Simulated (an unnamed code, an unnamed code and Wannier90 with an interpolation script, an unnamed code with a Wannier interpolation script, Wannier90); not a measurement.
An input for the unnamed code (CdTe (I-4m2)):

```yaml
crystal:
  lattice:
    - [0.0, 3.23705, 3.1606643062]
    - [3.23705, 0.0, 3.1606643062]
    - [3.23705, 3.23705, 0.0]
  atoms:
    - { symbol: Cd, position: [0.0, 0.0, 0.0] }
    - { symbol: Te, position: [0.75, 0.75, 0.75] }
kpoints:
  mp_grid: { grid: [6, 6, 6] }
hamiltonian:
  xc: lda
scf:
  occupations: { method: fixed }
gw:
  n_empty_bands: 304
  ecut_chi: 160.0
  qp_bands: [v3, c1]
  screening: { model: contour_deformation }
```

The database entry behind the starting cell differs from later determinations by our own check (an axis about 1.1 % short against later determinations), so it need not match the best structure at ambient conditions.

```sh
dft run input.yaml --threads 14 --pin off --max-ram 73728MiB --backend cpu --events-out ev --progress --plain --runs-dir out
```

Q: Estimate wall time and host memory on 14 threads of Arm Neoverse V2, shared host.

It took 8.6 min; on shared hardware allow 4.3 min to 17 min. Peak host memory was 3.9 GiB. The sizes that set the cost: 1307 plane waves a state, 30 irreducible k points, 322 bands summed, 323 plane waves in the screening and 6 SCF cycles.

The screening grows as filled bands × empty bands × pairs of k points, times the square of the screening basis for the matrix.

[Paths, hosts, dates, memory and timing lines, banners, echoed tables and standing remarks are left out of the program output.]

[Logs are printed without paths, hosts, clocks, repeated set-up lines and the standing remarks that a program may print on its own settings, such as how far it seeks lower states.]

[Runs of the session that timed out or met a known fault of the program may be left out.]

[Hosts, paths, dates, database ids (printed as entryN), source tags and the programs' standing remarks are cut or masked in the printed files.]
